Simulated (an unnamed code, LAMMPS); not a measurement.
**Mo10Ni24Cr16Fe35Al16 (at. %) with crystalline order left by the classical run (63 atoms): cheaper and dearer calculations compared**

One fixed geometry of Mo10Ni24Cr16Fe35Al16 (at. %) with crystalline order left by the classical run (63 atoms) is solved on a ladder of settings. A setting counts as converged where the r.m.s. difference of forces stays under 1 % of the r.m.s. force.

Main program and level: unnamed code; Kohn-Sham DFT, PBE, PAW (set soft_2), plane waves.

## Step 1: The structure

The cell holds 63 atoms: 6 Mo, 15 Ni, 10 Cr, 22 Fe and 10 Al. Its edges and angles: a = 9.278 Å, b = 9.278 Å, c = 9.278 Å, α = 90.0°, β = 90.0°, γ = 90.0°. 63 atoms (6 Mo, 15 Ni, 10 Cr, 22 Fe, 10 Al) placed at random at 6.36 g/cm³, melted at 2800 K for 10 ps at fixed volume with the 2NN MEAM potential (Wang, Kwon, Kim and Lee, npj Comput. Mater. 9, 60 (2023)). Quenched from 2800 K to 300 K at 8 K/ps and zero pressure, held 5 ps.

What the set-up can't give: The quench rate of 8 K/ps is orders of magnitude faster than experiment, which tends to freeze in extra defects. The starting topology of bonds comes from the classical model, and needn't be the one that DFT or experiment would give.

## Step 2: How the cell was made

A classical potential makes the cell.

This step: classical MD, 2NN MEAM potential (Wang, Kwon, Kim and Lee, npj Comput. Mater. 9, 60 (2023)) (LAMMPS 22 Jul 2025 - Update 4).

in.lmp

```
# melt-quench of Mo6Ni15Cr10Fe22Al10
units metal
atom_style atomic
boundary p p p
region box block 0 9.6804 0 9.6804 0 9.6804
create_box 5 box
mass 1 95.9500   # Mo
mass 2 58.6934   # Ni
mass 3 51.9961   # Cr
mass 4 55.8450   # Fe
mass 5 26.9815   # Al
create_atoms 1 random 6 560156 NULL overlap 1.75 maxtry 2000
create_atoms 2 random 15 560163 NULL overlap 1.75 maxtry 2000
create_atoms 3 random 10 560170 NULL overlap 1.75 maxtry 2000
create_atoms 4 random 22 560177 NULL overlap 1.75 maxtry 2000
create_atoms 5 random 10 560184 NULL overlap 1.75 maxtry 2000
pair_style meam
pair_coeff * * library_2nn.meam Mo Co Ni V Fe Al Cr MoCoNiVFeAlCr_2nn.meam Mo Ni Cr Fe Al
neigh_modify delay 0 every 1 check yes
thermo_style custom step time temp pe press density
thermo_modify norm yes
timestep 0.002
thermo 100
min_style cg
minimize 1e-4 1e-4 200 2000
reset_timestep 0
velocity all create 2800 560157 mom yes dist gaussian
fix lim all nve/limit 0.05
fix lan all langevin 2800 2800 0.2 560158 zero yes
thermo 500
run 1000 post no
unfix lim
unfix lan
thermo 833
fix md all nvt temp 2800 2800 0.2
run 5000 post no
unfix md
thermo 15625
fix md all npt temp 2800 300 0.2 iso 0 0 2
run 156250 post no
unfix md
thermo 1250
fix md all npt temp 300 300 0.2 iso 0 0 2
run 2500 post no
unfix md
write_dump all custom glass.dump id type xs ys zs modify sort id
```

Run with:

```
$ lmp -in in.lmp -log none -nocite
```

Numbers of over 12 decimals in the logs are rounded to 6 here.

Log:

```text
LAMMPS (22 Jul 2025 - Update 4)
Created orthogonal box = (0 0 0) to (9.6804 9.6804 9.6804)
Created 6 atoms
Created 15 atoms
Created 10 atoms
Created 22 atoms
Created 10 atoms
   Step          Time           Temp          PotEng         Press         Density
         0   0              0             -1.7431899      732973.85      6.2935508
        46   0.092          0             -4.2043165     -114354.51      6.2935508
Loop on 1 MPI rank(s) for 46 steps with 63 atoms
Minimization stats:
  Stopping criterion = energy tolerance
  Energy initial, next-to-last, final =
     -1.74318992750394  -4.20431386201918  -4.20431646244614
[... 15 lines left out ...]
[... 1 line left out ...]
Loop on 1 MPI rank(s) for 5000 steps with 63 atoms
   Step          Time           Temp          PotEng         Press         Density
[... 12 lines left out ...]
Loop on 1 MPI rank(s) for 156250 steps with 63 atoms
   Step          Time           Temp          PotEng         Press         Density
    162250   324.5          284.02966     -4.4031149      4003.5226      7.1170834
    162500   325            241.14674     -4.4120971      4565.2743      7.1449818
    163750   327.5          322.00409     -4.4140752      5188.25        7.1382449
    164750   329.5          296.2819      -4.4152473      2641.9504      7.1481093
Loop on 1 MPI rank(s) for 2500 steps with 63 atoms
```

## Step 3: Plane-wave single point

This run is the reference for what follows, at a cutoff of 420 eV.

input.yaml

```yaml
crystal:
  lattice:
    - [9.27815, 0.0, 0.0]
    - [0.0, 9.27815, 0.0]
    - [0.0, 0.0, 9.27815]
  atoms:
    - { symbol: Mo, position: [0.41523, 0.29677, 0.83989] }
    - { symbol: Mo, position: [0.61972, 0.21671, 0.03317] }
    - { symbol: Mo, position: [0.08398, 0.68932, 0.22916] }
    - { symbol: Mo, position: [0.0244, 0.29311, 0.44709] }
    - { symbol: Mo, position: [0.14981, 0.29421, 0.95432] }
    - { symbol: Mo, position: [0.10961, 0.78793, 0.96537] }
    - { symbol: Ni, position: [0.23279, 0.93372, 0.18591], spin: 0.6 }
    - { symbol: Ni, position: [0.47927, 0.96189, 0.09043], spin: 0.6 }
    - { symbol: Ni, position: [0.80492, 0.81446, 0.29861], spin: 0.6 }
    - { symbol: Ni, position: [0.97356, 0.44579, 0.16031], spin: 0.6 }
    - { symbol: Ni, position: [0.51401, 0.04049, 0.8477], spin: 0.6 }
    - { symbol: Ni, position: [0.94612, 0.02159, 0.61447], spin: 0.6 }
    - { symbol: Ni, position: [0.78471, 0.71976, 0.56095], spin: 0.6 }
    - { symbol: Ni, position: [0.16641, 0.55869, 0.45613], spin: 0.6 }
    - { symbol: Ni, position: [0.29717, 0.2511, 0.40213], spin: 0.6 }
    - { symbol: Ni, position: [0.76838, 0.60692, 0.80434], spin: 0.6 }
    - { symbol: Ni, position: [0.89001, 0.06388, 0.37196], spin: 0.6 }
    - { symbol: Ni, position: [0.29661, 0.66512, 0.65178], spin: 0.6 }
    - { symbol: Ni, position: [0.72064, 0.46024, 0.02318], spin: 0.6 }
    - { symbol: Ni, position: [0.78506, 0.30847, 0.25149], spin: 0.6 }
    - { symbol: Ni, position: [0.52318, 0.7175, 0.53701], spin: 0.6 }
    - { symbol: Cr, position: [0.51414, 0.5645, 0.79812], spin: 1.0 }
    - { symbol: Cr, position: [0.5814, 0.71846, 0.02128], spin: -1.0 }
    - { symbol: Cr, position: [0.63984, 0.48724, 0.53462], spin: 1.0 }
    - { symbol: Cr, position: [0.5459, 0.31396, 0.34518], spin: 1.0 }
    - { symbol: Cr, position: [0.38523, 0.42188, 0.5671], spin: 1.0 }
    - { symbol: Cr, position: [0.68222, 0.07467, 0.23599], spin: 1.0 }
    - { symbol: Cr, position: [0.43487, 0.56033, 0.34124], spin: 1.0 }
    - { symbol: Cr, position: [0.55669, 0.80416, 0.28974], spin: -1.0 }
    - { symbol: Cr, position: [0.61174, 0.82728, 0.76901], spin: -1.0 }
    - { symbol: Cr, position: [0.67453, 0.55928, 0.25026], spin: -1.0 }
    - { symbol: Fe, position: [0.3781, 0.79889, 0.8577], spin: 2.2 }
    - { symbol: Fe, position: [0.16456, 0.0164, 0.42773], spin: 2.2 }
    - { symbol: Fe, position: [0.10913, 0.18052, 0.20128], spin: 2.2 }
    - { symbol: Fe, position: [0.46079, 0.44496, 0.08082], spin: 2.2 }
    - { symbol: Fe, position: [0.88877, 0.22845, 0.00963], spin: 2.2 }
    - { symbol: Fe, position: [0.98622, 0.50872, 0.9025], spin: 2.2 }
    - { symbol: Fe, position: [0.14996, 0.89237, 0.68479], spin: 2.2 }
    - { symbol: Fe, position: [0.16349, 0.42096, 0.68613], spin: 2.2 }
    - { symbol: Fe, position: [0.75588, 0.22742, 0.51692], spin: 2.2 }
    - { symbol: Fe, position: [0.67838, 0.35118, 0.77265], spin: 2.2 }
    - { symbol: Fe, position: [0.97858, 0.94927, 0.15315], spin: 2.2 }
    - { symbol: Fe, position: [0.2203, 0.16087, 0.65519], spin: 2.2 }
    - { symbol: Fe, position: [0.43377, 0.028, 0.36212], spin: 2.2 }
    - { symbol: Fe, position: [0.74026, 0.9395, 0.00946], spin: 2.2 }
    - { symbol: Fe, position: [0.34289, 0.69547, 0.12024], spin: 2.2 }
    - { symbol: Fe, position: [0.90506, 0.47376, 0.61541], spin: 2.2 }
    - { symbol: Fe, position: [0.02284, 0.05159, 0.8856], spin: 2.2 }
    - { symbol: Fe, position: [0.39803, 0.93954, 0.61274], spin: 2.2 }
    - { symbol: Fe, position: [0.29884, 0.79382, 0.40711], spin: 2.2 }
    - { symbol: Fe, position: [0.898, 0.54104, 0.37709], spin: 2.2 }
    - { symbol: Fe, position: [0.74535, 0.09218, 0.76151], spin: 2.2 }
    - { symbol: Fe, position: [0.50917, 0.18822, 0.6005], spin: 2.2 }
    - { symbol: Al, position: [0.00635, 0.81536, 0.45514] }
    - { symbol: Al, position: [0.95668, 0.26281, 0.73665] }
    - { symbol: Al, position: [0.04478, 0.66084, 0.69612] }
    - { symbol: Al, position: [0.2629, 0.55643, 0.8985] }
    - { symbol: Al, position: [0.26854, 0.03459, 0.91577] }
    - { symbol: Al, position: [0.85001, 0.68467, 0.0646] }
    - { symbol: Al, position: [0.22258, 0.44716, 0.21073] }
    - { symbol: Al, position: [0.881, 0.8564, 0.79986] }
    - { symbol: Al, position: [0.35852, 0.19317, 0.14615] }
    - { symbol: Al, position: [0.68017, 0.94921, 0.50713] }
magnetization:
  spin_polarized: true
kpoints:
  mp_grid: { grid: [2, 2, 2] }
hamiltonian:
  xc: pbe
scf:
  occupations: { method: cold, width: 0.15 }
  lower_state_search: "off"
output:
  forces: true
  stress: true
  populations: true
  dos:
    method: { smearing: { sigma: 0.15 } }
    de: 0.1
    projected: { site_lists: { Al: [Al], Cr: [Cr], Fe: [Fe], Mo: [Mo], Ni: [Ni] } }
  eigenvalues: true
  write_density: true
  write_potential: true
  volumetric_format: npy
  elf: true
```

Run with:

```
$ dft run input.yaml --threads 8 --pin off --max-ram 15872MiB --backend cpu --events-out ev --progress --plain --runs-dir out
```

Log:

```text
Engine: dft, aarch64-unknown-linux-gnu
Pseudopotentials: kind: paw
Pseudopotential: Mo, paw, valence charge 14, recommended cutoff 420 eV (normal), Mo.paw
Pseudopotential: Ni, paw, valence charge 18, recommended cutoff 420 eV (normal), Ni.paw
Pseudopotential: Cr, paw, valence charge 14, recommended cutoff 420 eV (normal), Cr.paw
Pseudopotential: Fe, paw, valence charge 16, recommended cutoff 420 eV (normal), Fe.paw
Pseudopotential: Al, paw, valence charge 3, recommended cutoff 420 eV (normal), Al.paw
[... 5 lines on functional and potentials left out ...]
Crystal: 63 atoms, lattice volume = 798.701 Å³
Basis set: ecut = 420 eV, 15515 PW (Γ), exchange–correlation on 128×128×128 points (8 copies of the dense FFT grid, shifted against one another)
Bands: 567, of which v1, the nominal top of the filled ones, is band 438 counted from 1 (437 counted from 0)
Symmetry: 1 space group operations
Space group: P1 (ITA 1), of the structure as read, at distance tolerance 9.3e-5 Å
Magnetic group: BNS 1.1 (UNI 1), of the structure as read, at distance tolerance 9.3e-5 Å
k-points: 8
[... 11 lines on functional and potentials left out ...]
Initial density: superposition of atomic densities (chi_scale 0.1, normalization cell)
Starting moments: Σ|m| = 67.4 μB on 47 of 63 sites
Initial wavefunctions: pseudopotential atomic-orbital guess
Functional: x = pbe(κ = 0.804, μ = 0.219515), c = pbe(β = 0.066725)
SCF iter   1: F=—  HF=-255150.107156 eV  |F-HF|=—  |Δ(HF+E_count)|=         —  Δρ=2.09e-1 (↑1.50e-1 ↓2.09e-1)  dr2=1.85e3  dr2_m=4.06e1  M=24.598 μB ∫|m|=31.046 μB  β_m=0.30  ethr=3.10e-3  ⟨swp⟩=5.0  Hψ=26708  notcnv=0  defer=272
preconditioner: auto → Kerker (q_TF=auto, 2.771 Å⁻¹)  [metal: Δε(μ)=0.002 eV  Ē_g=6.475 eV  σ=0.150 eV  W_gap=0.01  n_scr=256 (ndim 8)  ℏωp=27.9 eV  f_vac=0.000  D(μ)=54.49/eV (n_scr^D=586)]
spin=Collinear: Kerker preconditioning applied to the charge; magnetization (m = ρ↑ − ρ↓) channel mixes plain (no charge-response kernel on spin).
SCF iter   2: F=—  HF=-255140.823048 eV  |F-HF|=—  |Δ(HF+E_count)|=    9.28e0  S|Δr|=    0.00e0  Δρ=2.65e-1 (↑2.65e-1 ↓2.22e-1)  dr2=3.00e3  dr2_m=9.37e0  M=37.113 μB ∫|m|=43.267 μB  β_m=0.30  ethr=3.10e-3  ⟨swp⟩=4.2  Hψ=21670  notcnv=0  defer=1484
SCF iter   3: F=—  HF=-255067.716319 eV  |F-HF|=—  |Δ(HF+E_count)|=    7.31e1  S|Δr|=    0.00e0  Δρ=9.49e-2 (↑8.53e-2 ↓9.49e-2)  dr2=4.57e2  dr2_m=5.22e0  M=32.431 μB ∫|m|=40.468 μB  β_m=0.30  ethr=3.10e-3  ⟨swp⟩=3.9  Hψ=18475  notcnv=0  defer=1373
SCF iter   4: F=—  HF=-255052.015237 eV  |F-HF|=—  |Δ(HF+E_count)|=    1.57e1  S|Δr|=    0.00e0  Δρ=5.95e-2 (↑4.08e-2 ↓5.95e-2)  dr2=8.80e1  dr2_m=2.22e0  M=37.399 μB ∫|m|=46.752 μB  β_m=0.30  ethr=3.10e-3  ⟨swp⟩=3.9  Hψ=25612  notcnv=0  defer=1445
SCF iter   5: F=—  HF=-255056.266004 eV  |F-HF|=—  |Δ(HF+E_count)|=    4.25e0  S|Δr|=    0.00e0  Δρ=9.14e-2 (↑7.38e-2 ↓9.14e-2)  dr2=4.36e2  dr2_m=2.41e0  M=41.017 μB ∫|m|=51.443 μB  β_m=0.30  ethr=3.10e-3  ⟨swp⟩=3.9  Hψ=24247  notcnv=0  defer=1387
SCF iter   6: F=—  HF=-255049.179434 eV  |F-HF|=—  |Δ(HF+E_count)|=    7.09e0  S|Δr|=    0.00e0  Δρ=4.75e-2 (↑3.23e-2 ↓4.75e-2)  dr2=7.76e1  dr2_m=2.39e0  M=41.877 μB ∫|m|=52.955 μB  β_m=0.30  ethr=3.10e-3  ⟨swp⟩=3.6  Hψ=20417  notcnv=0  defer=1338
SCF iter   7: F=—  HF=-255047.667672 eV  |F-HF|=—  |Δ(HF+E_count)|=    1.51e0  S|Δr|=    0.00e0  Δρ=2.49e-2 (↑1.45e-2 ↓2.49e-2)  dr2=1.09e1  dr2_m=1.41e0  M=40.814 μB ∫|m|=52.204 μB  β_m=0.30  ethr=3.10e-3  ⟨swp⟩=5.2  Hψ=14792  notcnv=0  defer=1341
SCF iter   8: F=—  HF=-255048.294486 eV  |F-HF|=—  |Δ(HF+E_count)|=   6.27e-1  S|Δr|=    0.00e0  Δρ=2.51e-2 (↑2.51e-2 ↓2.27e-2)  dr2=2.54e1  dr2_m=8.36e-1  M=39.834 μB ∫|m|=51.400 μB  β_m=0.30  ethr=1.24e-3  ⟨swp⟩=3.7  Hψ=10839  notcnv=0  defer=1374
SCF iter   9: F=—  HF=-255047.817747 eV  |F-HF|=—  |Δ(HF+E_count)|=   4.77e-1  S|Δr|=    0.00e0  Δρ=1.99e-2 (↑1.99e-2 ↓1.39e-2)  dr2=9.79e0  dr2_m=7.11e-1  M=40.132 μB ∫|m|=52.122 μB  β_m=0.30  ethr=1.24e-3  ⟨swp⟩=2.9  Hψ=9822  notcnv=0  defer=1392
SCF iter  10: F=—  HF=-255047.538437 eV  |F-HF|=—  |Δ(HF+E_count)|=   2.79e-1  S|Δr|=    0.00e0  Δρ=1.16e-2 (↑1.13e-2 ↓1.16e-2)  dr2=8.55e-1  dr2_m=8.07e-1  M=41.030 μB ∫|m|=53.593 μB  β_m=0.30  ethr=1.12e-3  ⟨swp⟩=4.2  Hψ=8999  notcnv=0  defer=1391
[...]
spin-set hold released at iteration 13 (site moments contracting): the magnetisation degrees of freedom join the quasi-Newton model from the next iteration; the mixer history was flushed
[...]
SCF iter  89: F=—  HF=-255048.236387 eV  |F-HF|=—  |Δ(HF+E_count)|=   2.53e-8  S|Δr|=    0.00e0  Δρ=8.87e-6 (↑5.84e-6 ↓8.87e-6)  dr2=1.76e-6  dr2_m=8.47e-8  M=39.063 μB ∫|m|=68.660 μB  β_m=0.27  ethr=4.11e-11  ⟨swp⟩=2.0  Hψ=14466  notcnv=0  defer=1402
SCF iter  90: F=—  HF=-255048.236387 eV  |F-HF|=—  |Δ(HF+E_count)|=   3.69e-8  S|Δr|=    0.00e0  Δρ=1.03e-5 (↑6.36e-6 ↓1.03e-5)  dr2=2.57e-6  dr2_m=9.65e-8  M=39.064 μB ∫|m|=68.660 μB  β_m=0.22  ethr=4.11e-11  ⟨swp⟩=2.0  Hψ=14466  notcnv=0  defer=1402
SCF iter  91: F=—  HF=-255048.236387 eV  |F-HF|=—  |Δ(HF+E_count)|=   9.38e-8  S|Δr|=    0.00e0  Δρ=3.83e-6 (↑3.52e-6 ↓3.83e-6)  dr2=1.67e-7  dr2_m=4.77e-8  M=39.064 μB ∫|m|=68.660 μB  β_m=0.55  ethr=4.11e-11  ⟨swp⟩=2.0  Hψ=12778  notcnv=0  defer=1402
SCF iter  92: F=—  HF=-255048.236388 eV  |F-HF|=—  |Δ(HF+E_count)|=   1.93e-7  S|Δr|=    0.00e0  Δρ=8.92e-6 (↑5.19e-6 ↓8.92e-6)  dr2=1.86e-6  dr2_m=7.17e-8  M=39.064 μB ∫|m|=68.659 μB  β_m=0.48  ethr=1.91e-11  ⟨swp⟩=2.0  Hψ=13909  notcnv=0  defer=1402  recentre
SCF iter  93: F=—  HF=-255048.236388 eV  |F-HF|=—  |Δ(HF+E_count)|=   6.20e-9  S|Δr|=    0.00e0  Δρ=4.75e-6 (↑3.78e-6 ↓4.75e-6)  dr2=6.07e-7  dr2_m=3.34e-8  M=39.064 μB ∫|m|=68.659 μB  β_m=0.56  ethr=1.91e-11  ⟨swp⟩=2.0  Hψ=14450  notcnv=0  defer=1402
SCF iter  94: F=—  HF=-255048.236388 eV  |F-HF|=—  |Δ(HF+E_count)|=   1.86e-7  S|Δr|=    0.00e0  Δρ=1.40e-5 (↑7.57e-6 ↓1.40e-5)  dr2=5.02e-6  dr2_m=1.05e-7  M=39.065 μB ∫|m|=68.659 μB  β_m=0.39  ethr=1.91e-11  ⟨swp⟩=2.0  Hψ=14482  notcnv=0  defer=1402  recentre
SCF iter  95: F=—  HF=-255048.236388 eV  |F-HF|=—  |Δ(HF+E_count)|=   7.35e-8  S|Δr|=    0.00e0  Δρ=1.08e-5 (↑6.36e-6 ↓1.08e-5)  dr2=2.94e-6  dr2_m=6.38e-8  M=39.065 μB ∫|m|=68.658 μB  β_m=0.27  ethr=1.91e-11  ⟨swp⟩=2.0  Hψ=14506  notcnv=0  defer=1402
SCF iter  96: F=—  HF=-255048.236388 eV  |F-HF|=—  |Δ(HF+E_count)|=   9.27e-8  S|Δr|=    0.00e0  Δρ=4.57e-6 (↑3.12e-6 ↓4.57e-6)  dr2=4.90e-7  dr2_m=2.54e-8  M=39.065 μB ∫|m|=68.658 μB  β_m=0.26  ethr=1.91e-11  ⟨swp⟩=2.0  Hψ=14466  notcnv=0  defer=1402
SCF iter  97: F=—  HF=-255048.236388 eV  |F-HF|=—  |Δ(HF+E_count)|=   1.56e-8  S|Δr|=    0.00e0  Δρ=3.58e-6 (↑2.32e-6 ↓3.58e-6)  dr2=2.77e-7  dr2_m=1.83e-8  M=39.065 μB ∫|m|=68.658 μB  β_m=0.21  ethr=1.91e-11  ⟨swp⟩=2.0  Hψ=13861  notcnv=0  defer=1402
SCF iter  98: F=-255048.236388 eV  HF=-255048.236388 eV  |F-HF|=7.07e-9  |Δ(HF+E_count)|=   2.59e-9  S|Δr|=    0.00e0  Δρ=1.52e-6 (↑1.52e-6 ↓1.38e-6)  dr2=1.80e-8  dr2_m=1.08e-8  M=39.066 μB ∫|m|=68.658 μB  ethr=1.14e-11  ⟨swp⟩=11.9  Hψ=61531  notcnv=0
SCF 1 converged in 98 iterations: F = -255048.236388 eV  dr2 = 1.80e-8
  greatest PAW one-centre occupation: 1.002 electrons in one spin orbital (limit 2), on the Fe atom at site 42 (counted from 0), in its partial waves of l = 1
this state was not tested for a lower state beside it, because cold or Methfessel-Paxton smearing, or corrected tetrahedra, fill the levels in a way that the test cannot read (fill_not_monotonic; see scf.lower_state_search)
SCF converged after 98 iterations
Magnetization: 39.0656 μB (457.5328 up, 418.4672 down)
Absolute magnetization: 68.7746 μB (∫|ρ↑−ρ↓|, with the PAW one-centre terms)
Spin contamination: 11.4612 ħ² per cell (⟨S²⟩ above its minimum at these occupations)
Per-site moments (μB) at R_I (Å): [(-0.169495, 1.051605), (-0.066435, 0.977389), (-0.156047, 1.033917), (-0.432642, 1.049585), (-0.105566, 1.051352), [...]
Free energy (F): -255048.236388 eV
Harris-Foulkes:  -255048.236388 eV  (|F-HF|=7.07e-9)
Internal energy: -255048.266508 eV  (E = F + TS)
E sigma→0 (E₀):  -255048.246428 eV
Entropy (-TS):   0.030120 eV (0.478 meV/atom)
Fermi energy:    16.297441 eV
Step filling:    the computed levels leave a gap of 0.0006 eV = 0.0 smearing widths at the electron count; against every level under it full and every level over it empty, smearing changes F+E_penalty+E_count by +5.822 meV and its σ→0 estimate by -4.219 meV
--- Per-component energies (eV) ---
  E_band       = -12489.190435
  E_kinetic    = 18263.024895
  E_local      = -141431.321220  (includes V_loc(G=0)·N_el)
  E_nonlocal   = 16100.728670
  E_hartree    = 60385.216788
  E_xc         = -6758.725577
  E_vxc        = -8421.681969  (∫ρ·V_xc dr)
  E_paw        = -90348.719188  (= ΣΔE_a)
  E_vpaw       = -17770.393124  (= ΣTr[D̂ρ^β])
  E_aug_tail   = 0.031049  (compensation charges beyond the density's cutoff)
  E_ewald      = -111258.501926
  E_smearing   = 0.030120  (= −TS)
  E_closure    = -0.000000  (closes the sum)
  Σ components = -255048.236388   (vs F -255048.236388, Δ=0.00e0)
--- Forces (eV/Å), atoms counted from 1 ---
  atom   1  Mo    -0.46672765     0.78582317    -0.10052659
  atom   2  Mo     0.31029080    -0.81769430    -0.05894215
  atom   3  Mo     0.79511354     0.79607933    -0.86331199
  atom   4  Mo     0.18355088     0.10306631    -0.51384235
  atom   5  Mo    -0.27939518     0.01520573     0.06323638
  atom   6  Mo    -0.05523493     0.08905494    -0.35812745
  atom   7  Ni     0.41487981     0.12170587    -0.24734667
  atom   8  Ni    -0.02112767    -0.46119409     0.19427078
  atom   9  Ni    -0.11927938    -0.43202753    -0.52767282
  atom  10  Ni     0.42029709    -0.61506846    -1.05886883
  atom  11  Ni    -0.30973635     0.34915978    -0.12561434
  atom  12  Ni     0.09607249     0.96094598    -0.39116570
  atom  13  Ni     0.31407486    -0.47637076     0.44579548
  atom  14  Ni    -0.35453547    -0.57224194     0.13605691
[...]
atom  62  Al     0.54019161     0.02037145     0.10263873
  atom  63  Al    -0.24869225     0.79341217     0.18778265
  max |Σ_I F_I| component: 6.83e-6 eV/Å
--- Stress (GPa, compression-positive) ---
        0.048633      -0.510602      -1.415211
       -0.510602      -2.119208       0.974208
       -1.415212       0.974208      -5.179475
  P = ⅓ Tr σ = -2.4167 GPa (-24.167 kbar)
--- Band table (eV; the first three rows and the last of 16) ---
  k-point 0 ↑: bands = ["-87.2339", "-87.2152", "-87.1944", "-87.1929", [... 551 levels ...], "22.8307", "22.9462", "23.1381", "23.3665", "23.5589", "23.6087", "23.7422", "23.8172", "23.9568", "24.1134", "24.1451", "24.1772"]
[...]
--- Löwdin populations: 63 sites ---
  site symbol       q [e]    m [muB]
     0     Mo     14.0500    -0.2662
     1     Mo     14.1891    -0.1276
     2     Mo     14.1483    -0.2472
[...]
62     Al      3.6915    -0.1115
  spilling = 0.009157 (of n_electrons = 876.000000)
```

It took 19 min on 8 threads of Arm Neoverse V1, shared host; peak memory 11 GiB.

The program notes that starting moments were not kept, it cut back its work space to fit the memory limit and the stability of the SCF solution was not settled.

The run gave:

| Property | Result |
| --- | --- |
| free energy | -255048.2364 eV |
| free energy per atom | -4048.3847 eV/atom |
| SCF cycles | 98 |
| pressure | -2.417 GPa |
| r.m.s. force component | 0.4754 eV/Å |
| longest force | 1.508 eV/Å |
| Fermi energy | 16.3 eV |
| levels partly filled by over 2 per cent | 159 |
| total moment | 39.07 μB |
| absolute moment | 68.77 μB |
| spilling of the projection | 0.009157 |

The r.m.s. force component of 0.48 eV/Å and the pressure of -2.4 GPa set the scale for the differences below.

[end of part 1 of 3]

[Logs are printed without paths, hosts, clocks, repeated set-up lines and the standing remarks that a program may print on its own settings, such as how far it seeks lower states.]

[Hosts, paths, dates, database ids (printed as entryN), source tags and the programs' standing remarks are cut or masked in the printed files.]
